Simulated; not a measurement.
# TbTl (Pm-3m): the cell at rest

Aim: bring TbTl (Pm-3m) to small forces and stress, as phonons need.

Program: an electronic-structure code. Level of theory: DFT PBEsol, scalar-relativistic, plane waves, PAW. Results are calculated unless marked as measured.

In doubt: a part-filled 4f shell, where there is one, can sit in one of many states (steps 2, 3, 4, 6, 7, 8), so energies may not be the lowest and differences between runs may mislead; derivatives with an open 4f shell can jump between states (steps 2, 3, 4, 6, 7, 8), which bears on forces and vibrations; warnings of the run leave room for a lower electronic state (steps 3, 4), so energies may not be the lowest and differences between runs may mislead.

## (1) The starting structure

It takes space group Pm-3m (No. 221, cubic). The conventional cell has a = 3.760 Å, b = 3.760 Å, c = 3.760 Å, α = 90.00°, β = 90.00°, γ = 90.00°. Nearest to Tb lie 8 Tl at 3.26 Å. Nearest to Tl lie 8 Tb at 3.26 Å. Farther neighbours are not listed.

## (2) A magnetic order at the starting cell, 2 atoms

Phonons depend on the magnetic state, so simple orders are compared first, at the starting cell. This run starts ferromagnetic.

input.yaml reads:

```yaml
crystal:
  lattice:
    - [3.76, 0.0, 0.0]
    - [0.0, 3.76, 0.0]
    - [0.0, 0.0, 3.76]
  atoms:
    - { symbol: Tb, position: [0.0, 0.0, 0.0], spin: 6.0 }
    - { symbol: Tl, position: [0.5, 0.5, 0.5] }
kpoints:
  mp_grid: { grid: [8, 8, 8] }
hamiltonian:
  xc: pbesol
scf:
  occupations: { method: gaussian, width: 0.05 }
  max_iter: 100
output:
  forces: true
  stress: true
  eigenvalues: true
  populations: true
magnetization:
  spin_polarized: true
```

Started as:

```bash
$ dft run input.yaml --threads 8 --pin off --max-ram 14336MiB --backend cpu --events-out ev --progress --plain --runs-dir out
```

Numbers of over 12 decimals in the logs are rounded to 6 here.

The log of the run:

```text
[...]
k-point 2 ↑: bands = [... 12 lower, 9.1454, 9.1454, 9.1630, 9.1630, 10.0511, 11.6683, 13.1287, 14.8814, ... 3 higher]
  k-point 34 ↓: bands = [... 12 lower, 11.0673, 13.4663, 13.4663, 13.4663, 13.4833, 13.9063, 13.9063, 13.9063, ... 3 higher]
--- Löwdin populations: 2 sites ---
  site symbol       q [e]    m [muB]
     0     Tb     18.8821     6.0775
     1     Tl     13.0689    -0.0064
  spilling = 0.001531 (of n_electrons = 32.000000)
[key lines of the parts left out:]
SCF converged after 14 iterations
Magnetization: 6.0967 μB (19.0483 up, 12.9517 down)
Free energy (F): -21133.677670 eV
Fermi energy:    13.405179 eV
P = ⅓ Tr σ = -0.0176 GPa (-0.176 kbar)
```

Wall time 2.4 s (8 threads of Arm Neoverse V2, shared host); peak memory 0.41 GiB.

This step gave:

```yaml
magnetization: 6.097 μB
absolute_magnetization: 6.143 μB
site_moments: 5.932, -0.01490 μB
pressure: -0.01762 GPa
volume_per_atom: 26.58 Å³
gap_on_the_k_mesh: 0 eV
```

The cell carries a net spin moment of 6.10 μB and an absolute one of 6.14 μB.

## (3) A magnetic order at the starting cell, 4 atoms

Phonons depend on the magnetic state, so simple orders are compared first, at the starting cell. This run starts antiferromagnetic, q = (0.5, 0.5, 0.5).

System of this step: TbTl (Pm-3m). The structure is cubic, space group Pm-3m (No. 221). The conventional cell has a = 3.760 Å, b = 3.760 Å, c = 3.760 Å, α = 90.00°, β = 90.00°, γ = 90.00°. Nearest to Tb lie 8 Tl at 3.26 Å. Nearest to Tl lie 8 Tb at 3.26 Å. Farther neighbours are not listed.

input.yaml, the sections that differ from step 2:

```yaml
crystal:
  lattice:
    - [3.76, 3.76, 0.0]
    - [3.76, 0.0, 3.76]
    - [3.76, 0.0, -3.76]
  atoms:
    - { symbol: Tb, position: [0.0, 0.0, 0.0], spin: 6.0 }
    - { symbol: Tb, position: [0.0, 0.5, 0.5], spin: -6.0 }
    - { symbol: Tl, position: [0.5, 0.25, 0.75] }
    - { symbol: Tl, position: [0.5, 0.75, 0.25] }
# kpoints, hamiltonian, scf, output, magnetization: as in step 2
```

The log of the run:

```text
[...]
Crystal: 4 atoms, lattice volume = 106.315 Å³
Basis set: ecut = 420 eV, 2085 PW (Γ), exchange–correlation on 72×72×72 points (8 copies of the dense FFT grid, shifted against one another)
Bands: 46, of which v1, the nominal top of the filled ones, is band 32 counted from 1 (31 counted from 0)
Symmetry: 48 space group operations
[...]
k-point 89 ↓: bands = [... 28 lower, 12.5228, 12.6984, 12.7436, 12.7436, 13.3153, 13.3840, 13.5444, 13.5444, ... 10 higher]
--- Löwdin populations: 4 sites ---
  site symbol       q [e]    m [muB]
     0     Tb     18.8579     5.7833
     1     Tb     18.8580    -5.7832
     2     Tl     13.0931     0.0000
     3     Tl     13.0931     0.0000
  spilling = 0.001530 (of n_electrons = 64.000000)
[key lines of the parts left out:]
SCF converged after 24 iterations
Magnetization: 0.0001 μB (32.0001 up, 31.9999 down)
Free energy (F): -42267.275329 eV
Fermi energy:    13.396814 eV
P = ⅓ Tr σ = 0.6516 GPa (6.516 kbar)
```

Wall time 38 s (8 threads); peak memory 0.99 GiB.

This step gave:

| Quantity | Value |
| --- | --- |
| absolute magnetization | 11.72 μB |
| site moments | 5.784, -5.784, 7.70e-7, 7.70e-7 μB |
| pressure | 0.6516 GPa |

The cell carries a net spin moment of 0.00 μB and an absolute one of 11.72 μB, so the moments cancel.

## (4) A magnetic order at the starting cell, 4 atoms (run 2)

Phonons depend on the magnetic state, so simple orders are compared first, at the starting cell. This run starts antiferromagnetic, q = (0, 0, 0.5).

input.yaml, the sections that differ from step 3:

```yaml
crystal:
  lattice:
    - [3.76, 0.0, 0.0]
    - [0.0, 3.76, 0.0]
    - [0.0, 0.0, 7.52]
  atoms:
    - { symbol: Tb, position: [0.0, 0.0, 0.0], spin: 6.0 }
    - { symbol: Tb, position: [0.0, 0.0, 0.5], spin: -6.0 }
    - { symbol: Tl, position: [0.5, 0.5, 0.25] }
    - { symbol: Tl, position: [0.5, 0.5, 0.75] }
kpoints:
  mp_grid: { grid: [8, 8, 4] }
# hamiltonian, scf, output, magnetization: as in step 3
```

The log of the run:

```text
[...]
Crystal: 4 atoms, lattice volume = 106.315 Å³
Basis set: ecut = 420 eV, 2065 PW (Γ), exchange–correlation on 54×54×108 points (8 copies of the dense FFT grid, shifted against one another)
Bands: 46, of which v1, the nominal top of the filled ones, is band 32 counted from 1 (31 counted from 0)
Symmetry: 16 space group operations
[...]
k-point 77 ↓: bands = [... 28 lower, 11.4611, 11.5905, 11.5909, 12.9511, 13.3889, 13.5259, 13.5468, 13.9094, ... 10 higher]
--- Löwdin populations: 4 sites ---
  site symbol       q [e]    m [muB]
     0     Tb     18.8719     5.9985
     1     Tb     18.8718    -5.9985
     2     Tl     13.0793     0.0000
     3     Tl     13.0793     0.0000
  spilling = 0.001527 (of n_electrons = 64.000000)
[key lines of the parts left out:]
SCF converged after 30 iterations
Magnetization: -0.0001 μB (32.0000 up, 32.0000 down)
Free energy (F): -42267.331023 eV
Fermi energy:    13.383370 eV
P = ⅓ Tr σ = 0.3386 GPa (3.386 kbar)
```

The job ended after 48 s (8 threads; peak memory 0.91 GiB; 5.9 min of CPU time).

The cell carries a net spin moment of 0.00 μB and an absolute one of 12.18 μB, so the moments cancel.

## (5) The orders compared

An antiferromagnetic start is carried into the relaxation if it ends more than 3 meV per atom below the ferromagnetic start.

Numbers from this step:

```
start carried on : ferromagnetic
```

Orders, by row:

| starting order | atoms | energy from the first start (meV/atom) | largest moment (μB) | gap on mesh (eV) | net moment of the cell (μB) | order kept |
| --- | --- | --- | --- | --- | --- | --- |
| ferromagnetic | 2 | 0 | 5.93 | 0 | 6.1 | yes |
| antiferromagnetic, q = (0.5, 0.5, 0.5) | 4 | 20.5 | 5.78 | 0 | 0 | yes |
| antiferromagnetic, q = (0, 0, 0.5) | 4 | 6.4 | 5.89 | 0 | 0 | yes |

The start carried on is the ferromagnetic one.

## (6) Probe on a coarse mesh

A quick single point on a coarse mesh tells whether the cell has a gap and how far it is from rest, which sets the k mesh and smearing that follow.

System of this step: TbTl (Pm-3m). Symmetry: Pm-3m, No. 221, cubic system. Conventional cell: a = 3.760 Å, b = 3.760 Å, c = 3.760 Å, α = 90.00°, β = 90.00°, γ = 90.00°. Nearest to Tb lie 8 Tl at 3.26 Å. Nearest to Tl lie 8 Tb at 3.26 Å. Farther neighbours are not listed.

input.yaml, the sections that differ from step 4:

```yaml
crystal:
  lattice:
    - [3.76, 0.0, 0.0]
    - [0.0, 3.76, 0.0]
    - [0.0, 0.0, 3.76]
  atoms:
    - { symbol: Tb, position: [0.0, 0.0, 0.0], spin: 6.0 }
    - { symbol: Tl, position: [0.5, 0.5, 0.5] }
kpoints:
  mp_grid: { grid: [6, 6, 6] }
scf:
  occupations: { method: gaussian, width: 0.1 }
  lower_state_search: "off"
# hamiltonian, output, magnetization: as in step 4
```

The log of the run:

```text
[...]
Crystal: 2 atoms, lattice volume = 53.157 Å³
Basis set: ecut = 420 eV, 1021 PW (Γ), exchange–correlation on 54×54×54 points (8 copies of the dense FFT grid, shifted against one another)
Bands: 23, of which v1, the nominal top of the filled ones, is band 16 counted from 1 (15 counted from 0)
[... 1 set-up line as in the run before ...]
[...]
k-point 2 ↑: bands = [... 12 lower, 9.1786, 9.1786, 9.2036, 9.2036, 10.0086, 10.5852, 13.1887, 14.4368, ... 3 higher]
  k-point 19 ↓: bands = [... 12 lower, 11.0606, 13.4783, 13.4783, 13.4783, 13.5089, 13.9058, 13.9058, 13.9058, ... 3 higher]
--- Löwdin populations: 2 sites ---
  site symbol       q [e]    m [muB]
     0     Tb     18.9014     6.0370
     1     Tl     13.0500    -0.0135
  spilling = 0.001516 (of n_electrons = 32.000000)
[key lines of the parts left out:]
SCF converged after 17 iterations
Magnetization: 6.0485 μB (19.0242 up, 12.9758 down)
Free energy (F): -21133.655279 eV
Fermi energy:    13.379375 eV
P = ⅓ Tr σ = -0.0865 GPa (-0.865 kbar)
```

Elapsed: 1 s, on 8 threads; peak memory 0.37 GiB.

Numbers from this step:

```yaml
magnetization: 6.048 μB
absolute_magnetization: 6.106 μB
site_moments: 5.909, -0.02047 μB
pressure: -0.08650 GPa
```

The coarse mesh shows no gap and a pressure of -0.1 GPa.

## (7) Bringing the structure to rest

The cell and atoms are relaxed, since residual forces and stress would shift the frequencies.

input.yaml reads:

```yaml
crystal:
  lattice:
    - [3.76, 0.0, 0.0]
    - [0.0, 3.76, 0.0]
    - [0.0, 0.0, 3.76]
  atoms:
    - { symbol: Tb, position: [0.0, 0.0, 0.0], spin: 6.5 }
    - { symbol: Tl, position: [0.5, 0.5, 0.5] }
kpoints:
  mp_grid: { grid: [12, 12, 12] }
hamiltonian:
  xc: pbesol
scf:
  occupations: { method: gaussian, width: 0.1 }
output:
  forces: true
  stress: true
  eigenvalues: true
  populations: true
  write_density: true
  write_potential: true
  elf: true
  volumetric_format: npy
magnetization:
  spin_polarized: true
relax:
  adjacent_minimum: "off"
  f_tol: 0.005
  max_steps: 80
  cell: { stress_tol: 0.05 }
```

The log of the run:

```text
Warning: where an SCF of this run starts from atoms to list the orders of its open shells, Tb (site 0, from 0) starts with 5.55 μB on its 4f shell and 0.55 μB on its 5d shell, in the place of the 6.50 μB that the deck gives it: its open shells can hold no more by Hund's first rule. To start from spheres of the given moment, type scf.initial_density.shell_occupations: []
[...]
Crystal: 2 atoms, lattice volume = 53.157 Å³
Basis set: ecut = 420 eV, 1021 PW (Γ), exchange–correlation on 54×54×54 points (8 copies of the dense FFT grid, shifted against one another)
Bands: 24, of which v1, the nominal top of the filled ones, is band 16 counted from 1 (15 counted from 0)
[... 1 set-up line as in the run before ...]
[...]
k-points: 84 of 1728
[...]
Starting moments: Σ|m| = 6.5 μB on 1 of 2 sites
[...]
iter 1 solved again at ethr=1.96e-3 eV; its pass at ethr=3.10e-3 eV (dr2=6.27e-1 eV) is discarded
[...]
SCF iter  12: F=-21133.683280 eV  HF=-21133.683280 eV  |F-HF|=1.43e-9  |Δ(HF+E_count)|=   4.62e-9  Δρ=1.23e-6 (↑4.90e-7 ↓1.23e-6)  dr2=1.32e-9  dr2_m=1.35e-10  M=6.054 μB ∫|m|=6.110 μB  ethr=1.74e-11  ⟨swp⟩=10.5  Hψ=26480  notcnv=0
SCF 1 converged in 12 iterations: F = -21133.683280 eV  dr2 = 1.32e-9
[...]
relax step   1: F+E_penalty+E_count = -21133.68328002 eV  Δ(F+E_penalty+E_count) = +0.000e0 eV  max|allowed force component| = 2.538e-29 eV/Å  Δτ_max = 0.0000 Å  P = -0.065 GPa  Ω = 53.157 Å³  (12 SCF iters, dr2 threshold 1.00e-7 eV, accepted)
Crystal: 2 atoms, lattice volume = 53.076 Å³
[...]
Starting moments: Σ|m| = 6.5 μB on 1 of 2 sites; this step starts from the density that it was given
[...]
SCF iter   7: F=-21133.683322 eV  HF=-21133.683322 eV  |F-HF|=1.40e-9  |Δ(HF+E_count)|=   1.70e-9  Δρ=1.92e-6 (↑1.75e-7 ↓1.92e-6)  dr2=1.54e-9  dr2_m=4.81e-10  M=6.055 μB ∫|m|=6.111 μB  ethr=6.91e-12  ⟨swp⟩=5.6  Hψ=22951  notcnv=0
SCF 2 converged in 7 iterations: F = -21133.683322 eV  dr2 = 1.54e-9
relax step   2: F+E_penalty+E_count = -21133.68332160 eV  Δ(F+E_penalty+E_count) = -4.158e-5 eV  max|allowed force component| = 3.287e-30 eV/Å  Δτ_max = 0.0000 Å  P = +0.018 GPa  Ω = 53.076 Å³  energy of the carried Pulay correction = +2.960e-5 eV  (7 SCF iters, dr2 threshold 1.07e-8 eV, accepted)
[...]
SCF iter   6: F=-21133.683297 eV  HF=-21133.683297 eV  |F-HF|=0.00e0  |Δ(HF+E_count)|=  1.09e-11  Δρ=9.75e-8 (↑2.67e-8 ↓9.75e-8)  dr2=3.50e-12  dr2_m=1.54e-12  M=6.055 μB ∫|m|=6.111 μB  ethr=1.00e-12  ⟨swp⟩=5.2  Hψ=19830  notcnv=0
SCF 3 converged in 6 iterations: F = -21133.683297 eV  dr2 = 3.50e-12
relax step   3: F+E_penalty+E_count = -21133.68329674 eV  Δ(F+E_penalty+E_count) = +2.485e-5 eV  max|allowed force component| = 2.136e-30 eV/Å  Δτ_max = 0.0000 Å  P = +0.018 GPa  Ω = 53.076 Å³  stress off target by 1.80e-2 GPa  SCF on the basis re-selected at this cell (its energy is not comparable with the rows above)  (6 SCF iters)
basis re-selected at this cell: Δ(F+E_penalty+E_count) = +2.485e-5 eV, ΔP = -0.000 GPa vs the last step (what re-selecting the basis moved, of the pressure what is left beyond the Pulay correction that the steps carried, after the strain that the cell walked since its last selection, with what the two solves' SCF thresholds leave and, on support functions, any second-order correction that the steps lacked; it is no m [...]
SCF converged after 6 iterations
Magnetization: 6.0553 μB (19.0277 up, 12.9723 down)
Absolute magnetization: 6.1112 μB (∫|ρ↑−ρ↓|, with the PAW one-centre terms)
[...]
Per-site moments (μB) at R_I (Å): [(5.914905, 1.342522), (-0.019950, 1.342522)]
Free energy (F): -21133.683297 eV
[...]
Internal energy: -21133.640485 eV  (E = F + TS)
E sigma→0 (E₀):  -21133.661891 eV
Entropy (-TS):   -0.042811 eV (-21.406 meV/atom)
Fermi energy:    13.402795 eV
[...]
--- Stress (GPa, compression-positive) ---
        0.018037      -0.000000       0.000000
       -0.000000       0.018037      -0.000000
        0.000000      -0.000000       0.018037
  P = ⅓ Tr σ = 0.0180 GPa (0.180 kbar)
--- Band table (eV; the first three rows and the last of 168) ---
  k-point 0 ↑: bands = [... 12 lower, 9.1828, 9.1841, 9.1841, 9.1841, 10.0337, 13.1090, 13.1090, 16.8013, ... 4 higher]
  k-point 1 ↑: bands = [... 12 lower, 9.1843, 9.1843, 9.1870, 9.1870, 10.0342, 13.0400, 13.1171, 16.2160, ... 4 higher]
  k-point 2 ↑: bands = [... 12 lower, 9.1878, 9.1878, 9.1957, 9.1957, 10.0356, 12.6225, 13.1397, 15.5089, ... 4 higher]
  k-point 83 ↓: bands = [... 12 lower, 11.0804, 13.4989, 13.4989, 13.4989, 13.5271, 13.9310, 13.9310, 13.9310, ... 4 higher]
--- Relaxed structure (2 steps of the walk, 2 accepted, 1 SCFs on fresh bases) ---
  F+E_penalty+E_count = -21133.68329674 eV   max|allowed force component| = 2.136e-30 eV/Å   (the final SCF, on the basis selected at the relaxed cell)
  cell:  # Å, volume = 53.0762 Å³
    - [3.758086, 0.0, 0.0]
    - [0, 3.758086, 0]
    - [0.0, 0, 3.758086]
  atoms:
    - { symbol: Tb, position: [0, 0, 0] }
    - { symbol: Tl, position: [0.5, 0.5, 0.5] }
--- Löwdin populations: 2 sites ---
  site symbol       q [e]    m [muB]
     0     Tb     18.8898     6.0447
     1     Tl     13.0613    -0.0146
  spilling = 0.001528 (of n_electrons = 32.000000)
```

The job ended after 6.6 s (8 threads; peak memory 0.55 GiB).

Little changed from the start: no atom moved by 0.005 Å and no cell edge by 0.1 %.

This step gave:

| Quantity | Value |
| --- | --- |
| magnetization | 6.055 μB |
| absolute magnetization | 6.111 μB |
| site moments | 5.915, -0.01995 μB |
| pressure | 0.01804 GPa |
| volume per atom | 26.54 Å³ |

Spin density in the ac plane at fractional y = 0.000, with atoms of Tb within 0.2 Å of it.

Values in e/Å³, 14 rows by 14 columns, each cell a mean:
```
11  6  2  0  0  0  0  0  0  0  0  0  2  7
 4  2  1  0  0  0  0  0  0  0  0  0  1  2
 1  0  0  0  0  0  0  0  0  0  0  0  0  0
 0  0  0  0  0  0  0  0  0  0  0  0  0  0
 0  0  0  0  0  0  0  0  0  0  0  0  0  0
 0  0  0  0  0  0  0  0  0  0  0  0  0  0
 0  0  0  0  0  0  0  0  0  0  0  0  0  0
 0  0  0  0  0  0  0  0  0  0  0  0  0  0
 0  0  0  0  0  0  0  0  0  0  0  0  0  0
 0  0  0  0  0  0  0  0  0  0  0  0  0  0
 0  0  0  0  0  0  0  0  0  0  0  0  0  0
 2  1  0  0  0  0  0  0  0  0  0  0  1  2
 9  5  1  0  0  0  0  0  0  0  0  0  2  6
15  9  2  0  0  0  0  0  0  0  0  1  4 11
```
Columns run along a (3.8 Å), rows up along c (3.8 Å). Atoms in or near the plane, at fractional coordinates: Tb at (0.00, 0.00).

Valence density in the ac plane at fractional y = 0.000, with atoms of Tb within 0.2 Å of it. It is the smooth field of the valence electrons, not physical close to the nuclei.

Ten steps, logarithmic in the rise over the least value, from '0' (0 e/Å³) to '9' (22 e/Å³), each cell a mean:
```
98641000002478
76531000001357
54310000000234
22100000000012
00000000000000
00000000000000
00000000000000
00000000000000
00000000000000
21100000000011
43210000000134
76421000001356
98631000002468
99742000002579
```
Columns run along a (3.8 Å), rows up along c (3.8 Å). Atoms in or near the plane, at fractional coordinates: Tb at (0.00, 0.00).

Electrostatic potential energy in the ac plane at fractional y = 0.000, with atoms of Tb within 0.2 Å of it. With pseudopotentials it is smooth inside the atoms' cores, unlike the true potential.

Ten even steps from '0' (-49 eV) to '9' (16 eV), each cell a mean:
```
00157999987310
01368999998521
34578999998753
77889999999887
88999999999998
99999999999999
99999999999999
99999999999999
89999999999999
77899999999887
45689999998765
11368999998531
00157999987410
00147899987300
```
Columns run along a (3.8 Å; values clipped at the 3rd and 97th percentile), rows up along c (3.8 Å). Atoms in or near the plane, at fractional coordinates: Tb at (0.00, 0.00).

In this step the volume went from 26.58 to 26.54 Å³/atom.

## (8) Tight relaxation

Phonons need a cell at rest on their own settings, so the relaxation is repeated with tight tolerances on forces and stress, using the mesh and the filling of the phonon run that follows.

input.yaml reads:

```yaml
crystal:
  lattice:
    - [3.7580862068, 0.0, 0.0]
    - [0.0, 3.7580862068, 0.0]
    - [0.0, 0.0, 3.7580862068]
  atoms:
    - { symbol: Tb, position: [0.0, 0.0, 0.0], spin: 6.51 }
    - { symbol: Tl, position: [0.5, 0.5, 0.5] }
kpoints:
  mp_grid: { grid: [12, 12, 12] }
hamiltonian:
  xc: pbesol
scf:
  occupations: { method: gaussian, width: 0.15 }
output:
  forces: true
  stress: true
  eigenvalues: true
  populations: true
magnetization:
  spin_polarized: true
relax:
  adjacent_minimum: "off"
  f_tol: 0.001
  max_steps: 60
  cell: { stress_tol: 0.01 }
```

The log of the run:

```text
[...]
Crystal: 2 atoms, lattice volume = 53.076 Å³
Basis set: ecut = 420 eV, 1021 PW (Γ), exchange–correlation on 54×54×54 points (8 copies of the dense FFT grid, shifted against one another)
Bands: 24, of which v1, the nominal top of the filled ones, is band 16 counted from 1 (15 counted from 0)
[... 1 set-up line as in the run before ...]
[...]
cell:  # Å, volume = 53.1810 Å³
    - [3.760556, 0.0, 0]
    - [0, 3.760556, 0.0]
    - [0, 0.0, 3.760556]
  atoms:
    - { symbol: Tb, position: [0, 0, 0] }
    - { symbol: Tl, position: [0.5, 0.5, 0.5] }
--- Löwdin populations: 2 sites ---
  site symbol       q [e]    m [muB]
     0     Tb     18.8838     6.0174
     1     Tl     13.0675    -0.0140
  spilling = 0.001523 (of n_electrons = 32.000000)
[key lines of the parts left out:]
SCF converged after 8 iterations
Magnetization: 6.0282 μB (19.0141 up, 12.9859 down)
Free energy (F): -21133.710958 eV
Fermi energy:    13.371216 eV
P = ⅓ Tr σ = 0.0000 GPa (0.000 kbar)
```

Run time: 8.1 s. Hardware: 8 threads; peak memory 0.55 GiB; 53 s of CPU time.

Little changed from the start: no atom moved by 0.005 Å and no cell edge by 0.1 %.

Numbers from this step:

* magnetization: 6.028 μB
* absolute magnetization: 6.081 μB
* site moments: 5.898, -0.01921 μB
* pressure: 3.95e-5 GPa
* volume per atom: 26.59 Å³

The forces vanish by symmetry and the pressure is 0.000 GPa, within the tolerances set. The cell now holds 26.59 Å³/atom.

## (9) Summary of results

```yaml
space_group_after_relaxation_within_0p01_a: Pm-3m
lattice_constant_a: 3.761 Å
lattice_constant_b: 3.761 Å
lattice_constant_c: 3.761 Å
volume_per_atom: 26.6 Å³
```

**Reading.** The forces vanish by symmetry and the pressure is 0.000 GPa, within the tolerances set. The cell now holds 26.59 Å³/atom. The relaxation keeps the symmetry of its start, so it says nothing on stability against lower symmetry. The magnetic state is the one that the run reached from its starting moments; a lower one was not ruled out. Spin-orbit coupling is left out, which can matter for the heavy elements here.

[Logs are printed without paths, hosts, clocks, repeated set-up lines and the standing remarks that a program may print on its own settings, such as how far it seeks lower states.]

[Hosts, paths, dates, database ids (printed as entryN), source tags and the programs' standing remarks are cut or masked in the printed files.]
